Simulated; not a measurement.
# Cost against accuracy in the optics of PbS (Galena)

How far do the settings move the optical read-outs of PbS (Galena)? The cell comes from an older database entry, whose edges can differ from later determinations, mostly by under a per cent.

Method: DFT, PBE, plane-wave PAW, default files, scalar-relativistic, independent-particle optical response without local fields.

Report form: the programs' logs are mostly left out.

The database entry behind the starting cell differs from later determinations by our own check (about 0.1 % short), so it need not match the best structure at ambient conditions.

In doubt: masses and optical values from hybrid runs of this build are listed as unsure, which bears on optical spectra.

**1. The structure**

Symmetry: Fm-3m, No. 225, cubic system. The conventional cell has a = 5.931 Å, b = 5.931 Å, c = 5.931 Å, α = 90.00°, β = 90.00°, γ = 90.00°. Nearest to Pb lie 6 S at 2.97 Å. S has 6 Pb at 2.97 Å nearest. Farther neighbours and most contacts between anions are not listed.

**2. Spectrum**

With the density converged, the vertical transitions are summed over the zone.

Input file input.yaml:

```yaml
crystal:
  lattice:
    - [0.0, 2.96575, 2.96575]
    - [2.96575, 0.0, 2.96575]
    - [2.96575, 2.96575, 0.0]
  atoms:
    - { symbol: Pb, position: [0.0, 0.0, 0.0] }
    - { symbol: S, position: [0.5, 0.5, 0.5] }
kpoints:
  mp_grid: { grid: [7, 7, 7] }
scf:
  occupations: { method: fixed }
hamiltonian:
  xc: pbe
  pseudopotentials: { kind: paw }
output:
  optics:
    e_range: [0, 20]
    de: 0.05
    sigma: 0.1
    nscf_kmesh: { grid: [8, 8, 8] }
    bands: { spectra_wanted_up_to: 20 }
```

Started as:

```
$ dft run input.yaml --threads 4 --pin off --max-ram 8192MiB --backend cpu --events-out ev --progress --plain --runs-dir out
```

Elapsed: 3.7 s, on 4 threads of Intel Xeon Platinum 8488C (Sapphire Rapids), shared host; peak memory 0.68 GiB; 13 s of CPU time.

Read-outs, printed or worked out from the files:

* electronic dielectric constant ε∞, mean over x, y and z (by symmetry where fewer were run): 17.87
* absorption onset, first axis (α over 10⁴ cm⁻¹, or the direct gap if that lies higher): 0.5674 eV
* main peak of Im epsilon, first axis: 3.023 eV
* centre of weight of the strongest loss peak in the window: 15.43 eV
* photocurrent from vertical transitions in a film 500 nm thick on a perfect mirror (two passes), AM1.5G, no front reflection, all carriers collected: 62.86 mA/cm²
* least direct gap on the mesh: 0.3578 eV
* bands summed: 35
* spectra valid up to: 25.39 eV
* program's estimate of the k-sum error in Im epsilon: 0.8 %
* electrons in the f-sum: 16.98

Table of Im ε, any direction by photon energy; read off at these points:

photon energy (eV), Im ε, any direction and a bar:
```
      0.0        0.0 
      0.5        1.3 #
      1.0        2.8 ##
      1.5        5.5 ####
      2.0       10.8 #########
      2.5       22.5 ##################
      3.0       37.6 ##############################
      3.5       19.2 ###############
      4.0       12.6 ##########
      4.5        8.3 #######
      5.0        5.4 ####
      5.5        4.0 ###
      6.0        3.0 ##
      6.5        2.6 ##
      7.0        3.3 ###
      7.5        2.7 ##
      8.0        2.5 ##
      8.5        4.3 ###
      9.0        2.8 ##
      9.5        2.8 ##
     10.0        2.4 ##
     10.5        2.0 ##
     11.0        1.8 #
     11.5        1.7 #
     12.0        1.5 #
     12.5        1.2 #
     13.0        0.8 #
     13.5        0.6 
     14.0        0.5 
     14.5        0.4 
     15.0        0.4 
     15.5        0.4 
     16.0        0.3 
     16.5        0.3 
     17.0        0.2 
     17.5        0.3 
     18.0        0.4 
     18.5        0.5 
     19.0        0.7 #
     19.5        0.6 
     20.0        0.5
```

The Im ε, any direction has its highest peak at 3 eV. 

**3. Base functional on a coarse mesh, 7×7×7**

A hybrid is affordable only on a coarse mesh and without interpolation, so the base functional is run as a yardstick in that way too.

input.yaml, the sections that differ from step 2:

```yaml
kpoints:
  mp_grid: { grid: [5, 5, 5] }
scf:
  occupations: { method: fixed }
  n_extra_bands: 12
output:
  optics:
    e_range: [0, 12]
    de: 0.05
    sigma: 0.2
    nscf_kmesh: { grid: [7, 7, 7] }
    kdotp_interpolation: "off"
    bands: scf
# crystal, hamiltonian: as in step 2
```

Elapsed: 1.1 s, on 4 threads; peak memory 0.38 GiB.

Read-outs, printed or worked out from the files:

```
electronic dielectric constant ε∞, mean over x, y and z (by symmetry where fewer were run) : 15.93
least direct gap on the mesh                                                               : 0.9518 eV
bands summed                                                                               : 22
spectra valid up to                                                                        : 15.61 eV
electrons in the f-sum                                                                     : 11.73
```

The sum runs over mesh points 0.26 Å⁻¹ apart with no interpolation, so peaks are partly noise of the mesh and static values carry its error.

The runs together. The Im ε by photon energy; read off at these points:

| photon energy (eV) | base run | base functional on a coarse mesh, 7×7×7 |
| --- | --- | --- |
| 0.00 | 0 | 0 |
| 0.50 | 1.33 | 0.00190 |
| 1.00 | 2.75 | 0.296 |
| 1.50 | 5.49 | 9.73 |
| 1.65 | 6.87 | 17.3 |
| 2.00 | 10.8 | 2.12 |
| 2.50 | 22.5 | 10.5 |
| 2.90 | 35.7 | 67.5 |
| 3.00 | 37.6 | 56.3 |
| 3.50 | 19.2 | 13.7 |
| 4.00 | 12.6 | 18.6 |
| 4.50 | 8.28 | 6.61 |
| 5.00 | 5.37 | 5.87 |
| 5.50 | 4.01 | 5.67 |
| 6.00 | 3.03 | 1.97 |
| 6.50 | 2.63 | 2.77 |
| 7.00 | 3.26 | 2.98 |
| 7.50 | 2.65 | 2.79 |
| 8.00 | 2.51 | 3.73 |
| 8.50 | 4.27 | 4.18 |
| 9.00 | 2.75 | 2.17 |
| 9.50 | 2.79 | 2.02 |
| 10.00 | 2.39 | 3.38 |
| 10.50 | 2.05 | 1.69 |
| 11.00 | 1.83 | 1.82 |
| 11.50 | 1.69 | 1.85 |
| 12.00 | 1.48 | 1.61 |
| 12.50 | 1.21 | - |
| 13.00 | 0.837 | - |
| 13.50 | 0.580 | - |
| 14.00 | 0.515 | - |
| 14.50 | 0.431 | - |
| 15.00 | 0.388 | - |
| 15.50 | 0.365 | - |
| 16.00 | 0.322 | - |
| 16.50 | 0.276 | - |
| 17.00 | 0.238 | - |
| 17.50 | 0.266 | - |
| 18.00 | 0.405 | - |
| 18.50 | 0.547 | - |
| 19.00 | 0.667 | - |
| 19.50 | 0.599 | - |
| 20.00 | 0.514 | - |

ε∞ goes from 17.9 to 15.9 and the least direct gap goes from 0.358 to 0.952 eV, in 30 % of the base run's time. The lines are 0.2 eV wide here and 0.1 eV there, which moves peaks by itself. This run lacks the estimate for the higher bands; the summed bands alone gave 17.8 in the other.

**4. Hybrid HSE06**

A hybrid functional mixes in exact exchange, which opens the gap towards quasiparticle values at a higher cost.

This step: DFT, HSE06, plane-wave PAW, default files, scalar-relativistic, independent-particle optical response without local fields.

input.yaml, as its differences from that of step 3:

```diff
@@ -14,3 +14,3 @@
 hamiltonian:
-  xc: pbe
+  xc: hse06
   pseudopotentials: { kind: paw }
@@ -22,3 +22,2 @@
     nscf_kmesh: { grid: [7, 7, 7] }
-    kdotp_interpolation: "off"
     bands: scf
```

Elapsed: 3.5 min, on 4 threads; peak memory 1.3 GiB.

Numbers from this step:

| Item | Value |
| --- | --- |
| electronic dielectric constant ε∞, mean over x, y and z (by symmetry where fewer were run) | 11.99 |
| least direct gap on the mesh | 1.306 eV |
| spectra valid up to | 10.80 eV |
| electrons in the f-sum | 13.15 |

The sum runs over mesh points 0.26 Å⁻¹ apart with no interpolation, so peaks are partly noise of the mesh and static values carry its error.

The runs together. Table of Im ε by photon energy; read off at these points:

| photon energy (eV) | yardstick | hybrid HSE06 |
| --- | --- | --- |
| 0.50 | 0.00190 | 0 |
| 1.00 | 0.296 | 0.0838 |
| 1.50 | 9.73 | 0.337 |
| 1.65 | 17.3 | 0.0505 |
| 2.00 | 2.12 | 4.44 |
| 2.50 | 10.5 | 2.95 |
| 2.90 | 67.5 | 6.88 |
| 3.00 | 56.3 | 4.12 |
| 3.50 | 13.7 | 42.3 |
| 3.60 | 12.4 | 50.4 |
| 4.00 | 18.6 | 13.1 |
| 4.50 | 6.61 | 8.86 |
| 5.00 | 5.87 | 12.9 |
| 5.50 | 5.67 | 6.04 |
| 6.00 | 1.97 | 3.40 |
| 6.50 | 2.77 | 5.89 |
| 7.00 | 2.98 | 1.85 |
| 7.50 | 2.79 | 2.67 |
| 8.00 | 3.73 | 3.08 |
| 8.50 | 4.18 | 3.19 |
| 9.00 | 2.17 | 3.48 |
| 9.50 | 2.02 | 4.09 |
| 10.00 | 3.38 | 2.04 |
| 10.50 | 1.69 | 2.96 |
| 11.00 | 1.82 | - |
| 11.50 | 1.85 | - |
| 12.00 | 1.61 | - |

Against “base functional on a coarse mesh, 7×7×7”: ε∞ goes from 15.9 to 12.0 and the least direct gap goes from 0.952 to 1.31 eV, at 191 times that run's time.

**5. Functional LDA**

The cell stays as it is, so only the potential changes with the functional.

This step: DFT, LDA, plane-wave PAW, default files, scalar-relativistic, independent-particle optical response without local fields.

Input file input.yaml:

```yaml
crystal:
  lattice:
    - [0.0, 2.96575, 2.96575]
    - [2.96575, 0.0, 2.96575]
    - [2.96575, 2.96575, 0.0]
  atoms:
    - { symbol: Pb, position: [0.0, 0.0, 0.0] }
    - { symbol: S, position: [0.5, 0.5, 0.5] }
kpoints:
  mp_grid: { grid: [7, 7, 7] }
scf:
  occupations: { method: fixed }
hamiltonian:
  xc: lda
  pseudopotentials: { kind: paw }
output:
  optics:
    e_range: [0, 20]
    de: 0.05
    sigma: 0.1
    nscf_kmesh: { grid: [8, 8, 8] }
    bands: { spectra_wanted_up_to: 20 }
```

Wall time 6.2 s (4 threads); peak memory 0.67 GiB.

This step gave:

- electronic dielectric constant ε∞, mean over x, y and z (by symmetry where fewer were run): 20.72
- absorption onset, first axis (α over 10⁴ cm⁻¹, or the direct gap if that lies higher): 0.4365 eV
- main peak of Im epsilon, first axis: 2.864 eV
- centre of weight of the strongest loss peak in the window: 15.30 eV
- photocurrent from vertical transitions in a film 500 nm thick on a perfect mirror (two passes), AM1.5G, no front reflection, all carriers collected: 65.69 mA/cm²
- least direct gap on the mesh: 0.2316 eV
- bands summed: 35
- spectra valid up to: 25.27 eV
- program's estimate of the k-sum error in Im epsilon: 0.34 %
- electrons in the f-sum: 16.96

The runs together. Table of Im ε by photon energy; read off at these points:

| photon energy (eV) | base run | functional LDA |
| --- | --- | --- |
| 0.00 | 0 | 0 |
| 0.50 | 1.33 | 2.19 |
| 1.00 | 2.75 | 4.03 |
| 1.50 | 5.49 | 7.66 |
| 2.00 | 10.8 | 14.4 |
| 2.50 | 22.5 | 29.6 |
| 2.85 | 34.0 | 40.9 |
| 3.00 | 37.6 | 38.1 |
| 3.50 | 19.2 | 16.3 |
| 4.00 | 12.6 | 12.0 |
| 4.50 | 8.28 | 7.27 |
| 5.00 | 5.37 | 4.81 |
| 5.50 | 4.01 | 3.84 |
| 6.00 | 3.03 | 2.85 |
| 6.50 | 2.63 | 2.62 |
| 7.00 | 3.26 | 3.45 |
| 7.50 | 2.65 | 2.02 |
| 8.00 | 2.51 | 2.72 |
| 8.50 | 4.27 | 4.34 |
| 9.00 | 2.75 | 2.57 |
| 9.50 | 2.79 | 2.58 |
| 10.00 | 2.39 | 2.31 |
| 10.50 | 2.05 | 1.99 |
| 11.00 | 1.83 | 1.76 |
| 11.50 | 1.69 | 1.66 |
| 12.00 | 1.48 | 1.40 |
| 12.50 | 1.21 | 1.17 |
| 13.00 | 0.837 | 0.877 |
| 13.50 | 0.580 | 0.575 |
| 14.00 | 0.515 | 0.503 |
| 14.50 | 0.431 | 0.417 |
| 15.00 | 0.388 | 0.371 |
| 15.50 | 0.365 | 0.355 |
| 16.00 | 0.322 | 0.305 |
| 16.50 | 0.276 | 0.273 |
| 17.00 | 0.238 | 0.248 |
| 17.50 | 0.266 | 0.313 |
| 18.00 | 0.405 | 0.510 |
| 18.50 | 0.547 | 0.591 |
| 19.00 | 0.667 | 0.665 |
| 19.50 | 0.599 | 0.553 |
| 20.00 | 0.514 | 0.505 |

ε∞ goes from 17.9 to 20.7, the least direct gap goes from 0.358 to 0.232 eV, the onset goes from 0.567 to 0.437 eV and the main peak goes from 3.02 to 2.86 eV, at 1.7 times the base run's time.

**6. Functional r2SCAN**

r2SCAN is a meta-GGA; through the kinetic-energy density it tends to open gaps somewhat over a GGA.

This step: DFT, r2SCAN, plane-wave PAW, default files, scalar-relativistic, independent-particle optical response without local fields.

input.yaml, as its differences from that of step 5:

```diff
@@ -13,3 +13,3 @@
 hamiltonian:
-  xc: lda
+  xc: r2scan
   pseudopotentials: { kind: paw }
```

Elapsed: 8.8 s, on 4 threads; peak memory 0.81 GiB; 33 s of CPU time.

This step gave:

| Quantity | Value |
| --- | --- |
| electronic dielectric constant ε∞, mean over x, y and z (by symmetry where fewer were run) | 14.49 |
| absorption onset, first axis (α over 10⁴ cm⁻¹, or the direct gap if that lies higher) | 0.8390 eV |
| main peak of Im epsilon, first axis | 3.409 eV |
| centre of weight of the strongest loss peak in the window | 16.05 eV |
| photocurrent from vertical transitions in a film 500 nm thick on a perfect mirror (two passes), AM1.5G, no front reflection, all carriers collected | 54.59 mA/cm² |
| least direct gap on the mesh | 0.6107 eV |
| spectra valid up to | 26.58 eV |
| program's estimate of the k-sum error in Im epsilon | 0.09 % |
| electrons in the f-sum | 17.80 |

The runs together. Table of Im ε by photon energy; read off at these points:

| photon energy (eV) | base run | functional r2SCAN |
| --- | --- | --- |
| 0.00 | 0 | 0 |
| 0.50 | 1.33 | 0.0242 |
| 1.00 | 2.75 | 1.23 |
| 1.50 | 5.49 | 2.80 |
| 2.00 | 10.8 | 6.07 |
| 2.50 | 22.5 | 12.3 |
| 3.00 | 37.6 | 24.7 |
| 3.40 | 22.8 | 32.3 |
| 3.50 | 19.2 | 31.5 |
| 4.00 | 12.6 | 14.6 |
| 4.50 | 8.28 | 11.1 |
| 5.00 | 5.37 | 7.11 |
| 5.50 | 4.01 | 4.77 |
| 6.00 | 3.03 | 3.80 |
| 6.50 | 2.63 | 2.83 |
| 7.00 | 3.26 | 2.53 |
| 7.50 | 2.65 | 3.21 |
| 8.00 | 2.51 | 2.38 |
| 8.50 | 4.27 | 2.31 |
| 9.00 | 2.75 | 3.99 |
| 9.50 | 2.79 | 2.62 |
| 10.00 | 2.39 | 2.70 |
| 10.50 | 2.05 | 2.37 |
| 11.00 | 1.83 | 2.06 |
| 11.50 | 1.69 | 1.86 |
| 12.00 | 1.48 | 1.65 |
| 12.50 | 1.21 | 1.48 |
| 13.00 | 0.837 | 1.23 |
| 13.50 | 0.580 | 1.03 |
| 14.00 | 0.515 | 0.599 |
| 14.50 | 0.431 | 0.548 |
| 15.00 | 0.388 | 0.480 |
| 15.50 | 0.365 | 0.408 |
| 16.00 | 0.322 | 0.382 |
| 16.50 | 0.276 | 0.343 |
| 17.00 | 0.238 | 0.275 |
| 17.50 | 0.266 | 0.263 |
| 18.00 | 0.405 | 0.209 |
| 18.50 | 0.547 | 0.276 |
| 19.00 | 0.667 | 0.447 |
| 19.50 | 0.599 | 0.546 |
| 20.00 | 0.514 | 0.671 |

ε∞ goes from 17.9 to 14.5, the least direct gap goes from 0.358 to 0.611 eV, the onset goes from 0.567 to 0.839 eV and the main peak goes from 3.02 to 3.41 eV, at 2.4 times the base run's time.

**7. Spin-orbit coupling**

Spin-orbit coupling splits p, d and f bands, most on heavy atoms, and doubles the states to solve for.

This step: DFT, PBE, plane-wave PAW, default files, with spin-orbit coupling, independent-particle optical response without local fields.

input.yaml, as its differences from that of step 6:

```diff
@@ -13,4 +13,7 @@
 hamiltonian:
-  xc: r2scan
-  pseudopotentials: { kind: paw }
+  xc: pbe
+  pseudopotentials: { kind: paw_fr }
+magnetization:
+  noncollinear: true
+  spin_orbit: true
 output:
```

Elapsed: 45 s, on 4 threads; peak memory 1.2 GiB; 2.9 min of CPU time.

Numbers from this step:

```
electronic dielectric constant ε∞, mean over x, y and z (by symmetry where fewer were run)                                                          : 35.70
absorption onset, first axis (α over 10⁴ cm⁻¹, or the direct gap if that lies higher)                                                               : 0.1447 eV
main peak of Im epsilon, first axis                                                                                                                 : 2.750 eV
centre of weight of the strongest loss peak in the window                                                                                           : 15.28 eV
photocurrent from vertical transitions in a film 500 nm thick on a perfect mirror (two passes), AM1.5G, no front reflection, all carriers collected : 68.85 mA/cm²
least direct gap on the mesh                                                                                                                        : 0.08998 eV
bands summed                                                                                                                                        : 70
spectra valid up to                                                                                                                                 : 25.72 eV
program's estimate of the k-sum error in Im epsilon                                                                                                 : 0.16 %
electrons in the f-sum                                                                                                                              : 16.93
```

The Im ε has structure finer than the step of the table below, so its rows give means over 1 eV, whole bins alone (the curve runs from 0 to 20 eV). Peaks (eV: height): base run 3.0: 37.6; spin-orbit coupling 2.8: 32.7.

The runs together. The Im ε by photon energy; means over each step:

| photon energy (eV) | base run | spin-orbit coupling |
| --- | --- | --- |
| 1 | 2.98 | 10.9 |
| 2 | 12.1 | 18.6 |
| 3 | 30.2 | 25.1 |
| 4 | 12.7 | 9.82 |
| 5 | 5.62 | 5.70 |
| 6 | 3.17 | 3.30 |
| 7 | 3.22 | 2.85 |
| 8 | 2.65 | 2.99 |
| 9 | 3.21 | 3.46 |
| 10 | 2.32 | 2.14 |
| 11 | 1.87 | 1.78 |
| 12 | 1.46 | 1.52 |
| 13 | 0.897 | 0.955 |
| 14 | 0.516 | 0.561 |
| 15 | 0.389 | 0.405 |
| 16 | 0.313 | 0.353 |
| 17 | 0.246 | 0.371 |
| 18 | 0.407 | 0.426 |
| 19 | 0.629 | 0.563 |

ε∞ goes from 17.9 to 35.7, the least direct gap goes from 0.358 to 0.0900 eV, the onset goes from 0.567 to 0.145 eV and the main peak goes from 3.02 to 2.75 eV, at 12 times the base run's time.

**8. Cost and result**

Times are for 4 threads of Intel Xeon Platinum 8488C (Sapphire Rapids), shared host. The runs compared:

| no. | run | electronic dielectric constant ε∞, mean over x, y and z (by symmetry where fewer were run) | least direct gap on the mesh (eV) | time | memory (GiB) |
| --- | --- | --- | --- | --- | --- |
| 1 | spectrum | 17.87 | 0.3578 | 3.7 s | 0.68 |
| 2 | base functional on a coarse mesh, 7×7×7 (k not converged) | 15.93 | 0.9518 | 1.1 s | 0.38 |
| 3 | hybrid HSE06 (k not converged) | 11.99 | 1.306 | 3.5 min | 1.3 |
| 4 | functional LDA | 20.72 | 0.2316 | 6.2 s | 0.67 |
| 5 | functional r2SCAN | 14.49 | 0.6107 | 8.8 s | 0.81 |
| 6 | spin-orbit coupling | 35.70 | 0.08998 | 45 s | 1.2 |

**9. Summary of results**

```yaml
electronic_dielectric_constant_eps_infinity_mean_over_x_y_and_z_by_symmetry_where_fewer_were_run_independent_particles: 17.9
absorption_onset_first_axis_alpha_over_1e4_cm_minus1_or_the_direct_gap_if_that_lies_higher: 0.567 eV
main_peak_of_im_epsilon_first_axis: 3.02 eV
centre_of_weight_of_the_strongest_loss_peak_in_the_window_first_axis: 15.4 eV
photocurrent_from_vertical_transitions_in_a_film_500_nm_thick_on_a_perfect_mirror_two_passes_am1p5g_no_front_reflection_all_carriers_collected: 62.9 mA/cm²
```

**Reading.** ε∞ moves most in “spin-orbit coupling” (+100 %), “hybrid HSE06, against base functional on a coarse mesh, 7×7×7” (-25 %) and “functional r2SCAN” (-19 %). The absorption coefficient passes 10⁴ cm⁻¹ at 0.57 eV, in the infrared, so it absorbs across the visible. Across the runs of step 8 the electronic dielectric constant ε∞, mean over x, y and z (by symmetry where fewer were run) runs from 12.0 (hybrid HSE06 (k not converged)) to 35.7 (spin-orbit coupling), while the wall time spans a factor of 191. Excitons and phonon-assisted transitions are missing, and so are local fields; PBE gaps are as a rule too small, which pulls the onset down and ε∞ up, while the missing spin-orbit coupling works the other way with such heavy atoms. In the base run ε includes the program's bounded estimate of what the bands above those summed add. Spin-orbit coupling is left out of the base run although heavy atoms are present.

[Logs are printed without paths, hosts, clocks, repeated set-up lines and the standing remarks that a program may print on its own settings, such as how far it seeks lower states.]

[Hosts, paths, dates, database ids (printed as entryN), source tags and the programs' standing remarks are cut or masked in the printed files.]
